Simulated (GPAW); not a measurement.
**Dielectric function and optical constants of BaZrO3**

Aim: the dielectric function of BaZrO3, and the optical constants that follow from it.

Method: DFT, revPBE, plane-wave PAW (GPAW data sets), scalar-relativistic, RPA, optical limit, in GPAW 26.7.0.

## 1. Starting point

The structure is cubic, space group Pm-3m (No. 221). Conventional cell: a = 4.191 Å, b = 4.191 Å, c = 4.191 Å, α = 90.00°, β = 90.00°, γ = 90.00°. Ba has 12 O at 2.96 Å nearest. Nearest to Zr lie 6 O at 2.10 Å. Nearest to O lie 2 Zr at 2.10 Å and 4 Ba at 2.96 Å. Farther neighbours and most contacts between anions are not listed.

## 2. Ground state

The self-consistent density comes first; it also tells whether there is a gap, which decides the occupations and the need for a Drude term.

This step: DFT, revPBE, plane-wave PAW (GPAW data sets), scalar-relativistic, ground state (GPAW 26.7.0).

gs.py reads:

```python
from ase import Atoms
from ase.dft.bandgap import bandgap
from gpaw import GPAW, PW, FermiDirac

atoms = Atoms(['Ba', 'Zr', 'O', 'O', 'O'],
              cell=[[4.19134000, 0.00000000, 0.00000000],
                    [0.00000000, 4.19134000, 0.00000000],
                    [0.00000000, 0.00000000, 4.19134000]],
              scaled_positions=[[0.00000000, 0.00000000, 0.00000000],
                                [0.50000000, 0.50000000, 0.50000000],
                                [0.50000000, 0.50000000, 0.00000000],
                                [0.50000000, 0.00000000, 0.50000000],
                                [0.00000000, 0.50000000, 0.50000000]],
              pbc=[True, True, True])
atoms.calc = GPAW(mode=PW(400), xc='revPBE', kpts={'size': (5, 5, 5), 'gamma': True},
                  occupations=FermiDirac(0.05), maxiter=150, txt='gs.txt')
print('energy (eV)', atoms.get_potential_energy())
print('Fermi level (eV)', atoms.calc.get_fermi_level())
print('valence electrons', atoms.calc.get_number_of_electrons())
print('gap (eV)', bandgap(atoms.calc, output=None)[0])
print('direct gap (eV)', bandgap(atoms.calc, direct=True, output=None)[0])
atoms.calc.write('gs.gpw')
```

Launch:

```bash
> OMP_NUM_THREADS=1 python gs.py
```

Numbers of over 12 decimals in the logs are rounded to 6 here.

The log of the run:

```text
__  _  _
 | _ |_)|_||  |
 |__||  | ||/\| - 26.7.0

Versions:
  Python: 3.12.14
  ASE:    3.29.0
  Numpy:  2.5.5
  Scipy:  1.18.1
  Libxc:  7.0.0

Input parameters:
  mode=PW(ecut=400.0),
  kpts=MonkhorstPack(size=(5, 5, 5), gamma=True),
  maxiter=150,
  occupations=Occupations(name='fermi-dirac', width=0.05, fixmagmom=False),
  xc=XC(name='revPBE')

Diagonalizing LCAO Hamiltonian
Converting LCAO to pw mode
    .---------.
   /|         |
  / |         |
 *  |         |
 | O|  Zr     |
 |  .---------.
 | /  OO     /
 |/         /
 Ba--------*

Atoms  # Å, Bohr magnetons
|   | symbol |        x |        y |        z |    initial magnetic moments |
| 0 |     Ba | 0.000000 | 0.000000 | 0.000000 | ( 0.0000,  0.0000,  0.0000) |
| 1 |     Zr | 2.095670 | 2.095670 | 2.095670 | ( 0.0000,  0.0000,  0.0000) |
| 2 |      O | 2.095670 | 2.095670 | 0.000000 | ( 0.0000,  0.0000,  0.0000) |
| 3 |      O | 2.095670 | 0.000000 | 2.095670 | ( 0.0000,  0.0000,  0.0000) |
| 4 |      O | 0.000000 | 2.095670 | 2.095670 | ( 0.0000,  0.0000,  0.0000) |

Unit cell  # Å
| periodic |        x |        y |        z |  lengths |    angles |
|      yes | 4.191340 | 0.000000 | 0.000000 | 4.191340 | 90.000000 |
|      yes | 0.000000 | 4.191340 | 0.000000 | 4.191340 | 90.000000 |
|      yes | 0.000000 | 0.000000 | 4.191340 | 4.191340 | 90.000000 |

Number of symmetries: 48
Symmetry operations  # r_c * U_cc + t_c -> r_c
|    | kind |            matrix            |
|  0 |  E   |  1, 0, 0,  0, 1, 0,  0, 0, 1 |
|  1 |  σ   |  1, 0, 0,  0, 1, 0,  0, 0,-1 |
|  2 |  σ   |  1, 0, 0,  0, 0, 1,  0, 1, 0 |
|  3 |  C4  |  1, 0, 0,  0, 0, 1,  0,-1, 0 |
|  4 |  C4  |  1, 0, 0,  0, 0,-1,  0, 1, 0 |
|  5 |  σ   |  1, 0, 0,  0, 0,-1,  0,-1, 0 |
|  6 |  σ   |  1, 0, 0,  0,-1, 0,  0, 0, 1 |
|  7 |  C2  |  1, 0, 0,  0,-1, 0,  0, 0,-1 |
|  8 |  σ   |  0, 1, 0,  1, 0, 0,  0, 0, 1 |
|  9 |  C2  |  0, 1, 0,  1, 0, 0,  0, 0,-1 |
| 10 |  C3  |  0, 1, 0,  0, 0, 1,  1, 0, 0 |
| 11 |  S6  |  0, 1, 0,  0, 0, 1, -1, 0, 0 |
| 12 |  S6  |  0, 1, 0,  0, 0,-1,  1, 0, 0 |
| 13 |  C3  |  0, 1, 0,  0, 0,-1, -1, 0, 0 |
| 14 |  C4  |  0, 1, 0, -1, 0, 0,  0, 0, 1 |
| 15 |  S4  |  0, 1, 0, -1, 0, 0,  0, 0,-1 |
| 16 |  C3  |  0, 0, 1,  1, 0, 0,  0, 1, 0 |
| 17 |  S6  |  0, 0, 1,  1, 0, 0,  0,-1, 0 |
| 18 |  σ   |  0, 0, 1,  0, 1, 0,  1, 0, 0 |
| 19 |  C4  |  0, 0, 1,  0, 1, 0, -1, 0, 0 |
| 20 |  C2  |  0, 0, 1,  0,-1, 0,  1, 0, 0 |
| 21 |  S4  |  0, 0, 1,  0,-1, 0, -1, 0, 0 |
| 22 |  S6  |  0, 0, 1, -1, 0, 0,  0, 1, 0 |
| 23 |  C3  |  0, 0, 1, -1, 0, 0,  0,-1, 0 |
| 24 |  S6  |  0, 0,-1,  1, 0, 0,  0, 1, 0 |
| 25 |  C3  |  0, 0,-1,  1, 0, 0,  0,-1, 0 |
| 26 |  C4  |  0, 0,-1,  0, 1, 0,  1, 0, 0 |
| 27 |  σ   |  0, 0,-1,  0, 1, 0, -1, 0, 0 |
| 28 |  S4  |  0, 0,-1,  0,-1, 0,  1, 0, 0 |
| 29 |  C2  |  0, 0,-1,  0,-1, 0, -1, 0, 0 |
| 30 |  C3  |  0, 0,-1, -1, 0, 0,  0, 1, 0 |
| 31 |  S6  |  0, 0,-1, -1, 0, 0,  0,-1, 0 |
| 32 |  C4  |  0,-1, 0,  1, 0, 0,  0, 0, 1 |
| 33 |  S4  |  0,-1, 0,  1, 0, 0,  0, 0,-1 |
| 34 |  S6  |  0,-1, 0,  0, 0, 1,  1, 0, 0 |
| 35 |  C3  |  0,-1, 0,  0, 0, 1, -1, 0, 0 |
| 36 |  C3  |  0,-1, 0,  0, 0,-1,  1, 0, 0 |
| 37 |  S6  |  0,-1, 0,  0, 0,-1, -1, 0, 0 |
| 38 |  σ   |  0,-1, 0, -1, 0, 0,  0, 0, 1 |
| 39 |  C2  |  0,-1, 0, -1, 0, 0,  0, 0,-1 |
| 40 |  σ   | -1, 0, 0,  0, 1, 0,  0, 0, 1 |
| 41 |  C2  | -1, 0, 0,  0, 1, 0,  0, 0,-1 |
| 42 |  C2  | -1, 0, 0,  0, 0, 1,  0, 1, 0 |
| 43 |  S4  | -1, 0, 0,  0, 0, 1,  0,-1, 0 |
| 44 |  S4  | -1, 0, 0,  0, 0,-1,  0, 1, 0 |
| 45 |  C2  | -1, 0, 0,  0, 0,-1,  0,-1, 0 |
| 46 |  C2  | -1, 0, 0,  0,-1, 0,  0, 0, 1 |
| 47 |  i   | -1, 0, 0,  0,-1, 0,  0, 0,-1 |

BZ-sampling:
  Number of BZ points: 125
  Number of IBZ points: 10

  Monkhorst-Pack size: [5, 5, 5]
  Monkhorst-Pack shift: [0, 0, 0]

K-points  # in reciprocal-cell coordinates
|   |                                coordinates |     weight |
| 0 | (  0.00000000,   0.00000000,   0.00000000) | 0.00800000 |
| 1 | (  0.20000000,   0.00000000,   0.00000000) | 0.04800000 |
| 2 | (  0.20000000,   0.20000000,   0.00000000) | 0.09600000 |
| 3 | (  0.20000000,   0.20000000,   0.20000000) | 0.06400000 |
| 4 | (  0.40000000,   0.00000000,   0.00000000) | 0.04800000 |
| 5 | (  0.40000000,   0.20000000,   0.00000000) | 0.19200000 |
| 6 | (  0.40000000,   0.20000000,   0.20000000) | 0.19200000 |
| 7 | (  0.40000000,   0.40000000,   0.00000000) | 0.09600000 |
| 8 | (  0.40000000,   0.40000000,   0.20000000) | 0.19200000 |
| 9 | (  0.40000000,   0.40000000,   0.40000000) | 0.06400000 |

Plane wave coefficients: 1357
Cutoff: 400.0 eV

Spin-components: 1 (collinear spins)
Bands:           28
Projectors:      27
Spin-degeneracy: 2
Datatype:        complex128

Parallelization:
  kpt:    1
  domain: 1
  band:   1

Density:
  Valence electrons: 40.0
  Components: 1
  Grid points: [20 20 20]
  Charge: 0.0  # |e|

Potential:
  Grid points: [20 20 20]

species:
  Ba:
    name:    Barium
    id:
    Z:       56.0
    valence: 10
    core:    46
    charge:  0.0  # [|e|]
    compensation charges:
      type: gauss
      rc: 0.37  # [Å]
      lmax: 2
    cutoffs:
      filter: 2.06  # [Å]
      core: 2.33  # [Å]
    projectors
    | kind |    occ | energy [eV] | rcut [Å] |
    |   5s |  2.000 |     -33.650 |    1.164 |
    |   6s |  2.000 |      -3.191 |    1.164 |
    |   5p |  6.000 |     -18.758 |    1.164 |
    |    p |        |       0.000 |    1.164 |
    |    d |        |       0.000 |    1.164 |
    |    d |        |      27.211 |    1.164 |

    Using partial waves for Ba as LCAO basis

  Zr:
    name:    Zirconium
    id:
    Z:       40.0
    valence: 12
    core:    28
    charge:  0.0  # [|e|]
    compensation charges:
      type: gauss
      rc: 0.40  # [Å]
      lmax: 2
    cutoffs:
      filter: 2.39  # [Å]
      core: 1.59  # [Å]
    projectors
    | kind |    occ | energy [eV] | rcut [Å] |
    |   4s |  2.000 |     -54.468 |    1.323 |
    |   5s |  2.000 |      -4.393 |    1.323 |
    |   4p |  6.000 |     -32.460 |    1.334 |
    |   5p |  0.000 |      -1.451 |    1.334 |
    |   4d |  2.000 |      -3.567 |    1.244 |
    |    d |        |      23.644 |    1.244 |

    Using partial waves for Zr as LCAO basis

  O:
    name:    Oxygen
    id:
    Z:       8.0
    valence: 6
    core:    2
    charge:  0.0  # [|e|]
    compensation charges:
      type: gauss
      rc: 0.21  # [Å]
      lmax: 2
    cutoffs:
      filter: 1.17  # [Å]
      core: 0.83  # [Å]
    projectors
    | kind |    occ | energy [eV] | rcut [Å] |
    |   2s |  2.000 |     -23.998 |    0.688 |
    |   2p |  4.000 |      -8.969 |    0.598 |
    |    s |        |       3.214 |    0.688 |
    |    p |        |      18.243 |    0.598 |
    |    d |        |       0.000 |    0.619 |

    Using partial waves for O as LCAO basis

Reference energy: -325311.040140  # eV

eigensolver:
  PPCG
  Converge bands: occupied
  niter=2

density mixing:
  MSR1-Mixer
  Pratt-step length: 0.05
  Maximum mixing coefficient: 0.75
  Old densities: 10
  SVD Regularization: 0.005
  Good broyden scale: 1.0
  Trust region scale: 1.0
  Backstep threshold: 4.0
  History deletion threshold: 6.0
  Fourier metric: weight=20.0, sigma=0.015

occupation numbers:
  Fermi-Dirac:
    width: 0.0500  # eV

poisson solver:
  ecut: 3200.0  # eV

xc functional:
  name: revPBE with 2 nearest neighbor stencil

convergence criteria:
- Maximum [total energy] change in last 3 cyles: 0.0005 eV / valence electron
- Maximum integral of absolute [dens]ity change: 0.0001 electrons / valence electron
- Maximum integral of absolute [eigenst]ate change: 4e-08 eV^2 / valence electron
maximum number of iterations: 150

SCF iterations
|iter     |      energy | eigst |  dens |
|iter:   1||  -37.438364 | +0.05 |       |
|iter:   2||  -36.460848 | -1.50 | -0.91 |
|iter:   3||  -34.032135 | -0.41 | -0.97 |
|iter:   4||  -34.023476 | -1.93 | -1.48 |
|iter:   5||  -34.037556c| -2.72 | -1.72 |
|iter:   6||  -34.038951c| -4.09 | -2.60 |
|iter:   7||  -34.039199c| -5.08 | -3.06 |
|iter:   8||  -34.039226c| -5.92 | -3.56 |
|iter:   9||  -34.039226c| -7.42c| -4.47c|

Converged in 9 steps
SCF loop duration: 4.839 s (0.538 s/step)
Energy contributions relative to reference atoms: (reference = -325311.040140)

Energy contributions:
  Kinetic:          20.041060
  Coulomb:         -17.193419
  Zero:             -0.387577
  External:          0.000000
  Xc:              -36.499290
  Entropy:          -0.000000
  Spinorbit:         0.000000
  ----------------------------
  Free energy:     -34.039226
  Extrapolated:    -34.039226

dipole moment: (-37.238876, -37.238876, -37.238876)  # |e|*Ang

Fermi level: 8.351
Eigenvalues  # (at kpt = [0.000, 0.000, 0.000])
| band index |      eig [eV] | occ [0-2] |
|          0 |       -39.722 |     2.000 |
|        ... |               |           |
|         12 |         5.871 |     2.000 |
|         13 |         5.871 |     2.000 |
|         14 |         6.385 |     2.000 |
|         15 |         6.385 |     2.000 |
|         16 |         6.385 |     2.000 |
|         17 |         7.157 |     2.000 |
|         18 |         7.157 |     2.000 |
|         19 |         7.157 |     2.000 |
|         20 |        10.584 |     0.000 |
|         21 |        10.584 |     0.000 |
|         22 |        10.584 |     0.000 |
|         23 |        12.106 |     0.000 |
|         24 |        12.106 |     0.000 |
|         25 |        13.327 |     0.000 |
|         26 |        14.722 |     0.000 |
|         27 |        14.722 |     0.000 |

Gap: 3.318 eV
Transition (v -> c):
  (s=0, k=9, n=19, [0.40, 0.40, 0.40]) -> (s=0, k=0, n=20, [0.00, 0.00, 0.00])
Direct/indirect transitions are different
Direct gap: 3.426 eV
Transition at: (s=0, k=0, n=19, [0.00, 0.00, 0.00])

--- standard output ---
energy (eV) -34.039226
Fermi level (eV) 8.350959
valence electrons 40.0
gap (eV) 3.318044
direct gap (eV) 3.426464
```

It took 6.4 s on 1 thread of Arm Neoverse V2, shared host; peak memory 0.15 GiB.

This step gave:

```
energy                 : -34.04 eV
Fermi energy           : 8.351 eV
gap on the k-mesh      : 3.318 eV
direct gap on the mesh : 3.426 eV
electrons              : 40
```

There is a gap, 3.32 eV on this mesh (points off the mesh can give less), so no carriers' term is needed.

## 3. Bands for the response

At the fixed density, many empty bands are solved on the mesh of the response, since the spectrum sums over them.

This step: DFT, revPBE, plane-wave PAW (GPAW data sets), scalar-relativistic, bands at fixed density (GPAW 26.7.0).

nscf.py reads:

```python
from ase.dft.bandgap import bandgap
from gpaw import GPAW, FermiDirac

calc = GPAW('gs.gpw').fixed_density(kpts={'size': (6, 6, 6), 'gamma': True}, nbands=52, convergence={'bands': 46},
                                    occupations=FermiDirac(0.001), txt='nscf.txt')
print('gap (eV)', bandgap(calc, output=None)[0])
print('direct gap (eV)', bandgap(calc, direct=True, output=None)[0])
print('top band over the Fermi level (eV)', min(calc.get_eigenvalues(kpt=k)[45] for k in range(len(calc.get_ibz_k_points()))) - calc.get_fermi_level())
calc.write('full.gpw', mode='all')
```

Launch:

```bash
> OMP_NUM_THREADS=1 python nscf.py
```

The log of the run:

```text
Diagonalizing LCAO Hamiltonian
Converting LCAO to pw mode
convergence criteria:
- Maximum integral of absolute [eigenst]ate change: 4e-08 eV^2 / valence electron
maximum number of iterations: 150

SCF iterations
|iter     |      energy | eigst |  dens |
|iter:   1||             | +2.98 |       |
|iter:   2||             | +1.90 |       |
|iter:   3||             | +0.97 |       |
|iter:   4||             | -0.16 |       |
|iter:   5||             | -1.05 |       |
|iter:   6||             | -2.16 |       |
|iter:   7||             | -3.10 |       |
|iter:   8||             | -4.18 |       |
|iter:   9||             | -5.07 |       |
|iter:  10||             | -6.10 |       |
|iter:  11||             | -6.89 |       |
|iter:  12||             | -7.55c|       |
SCF steps: 12
  __  _  _
 | _ |_)|_||  |
 |__||  | ||/\| - 26.7.0

Versions:
  Python: 3.12.14
  ASE:    3.29.0
  Numpy:  2.5.5
  Scipy:  1.18.1
  Libxc:  7.0.0

Input parameters:
  mode=PW(ecut=400.0),
  convergence={'bands': 46},
  gpts=array([20, 20, 20]),
  kpts=MonkhorstPack(size=(6, 6, 6), gamma=True),
  maxiter=150,
  nbands=52,
  occupations=Occupations(name='fermi-dirac', width=0.001, fixmagmom=False),
  parallel={},
  xc=XC(name='revPBE')

--- standard output ---
gap (eV) 3.191801
direct gap (eV) 3.426464
top band over the Fermi level (eV) 21.283875
```

Run time: 20 s. Hardware: 1 thread; peak memory 0.18 GiB.

Numbers from this step:

- gap on the k-mesh: 3.192 eV

(Continued in part 2 of 2.)

[Machine, clock and banner lines and Python warnings are left out of the logs.]

[Logs are printed without paths, hosts, clocks, repeated set-up lines and the standing remarks that a program may print on its own settings, such as how far it seeks lower states.]

[Hosts, paths, dates, database ids (printed as entryN), source tags and the programs' standing remarks are cut or masked in the printed files.]
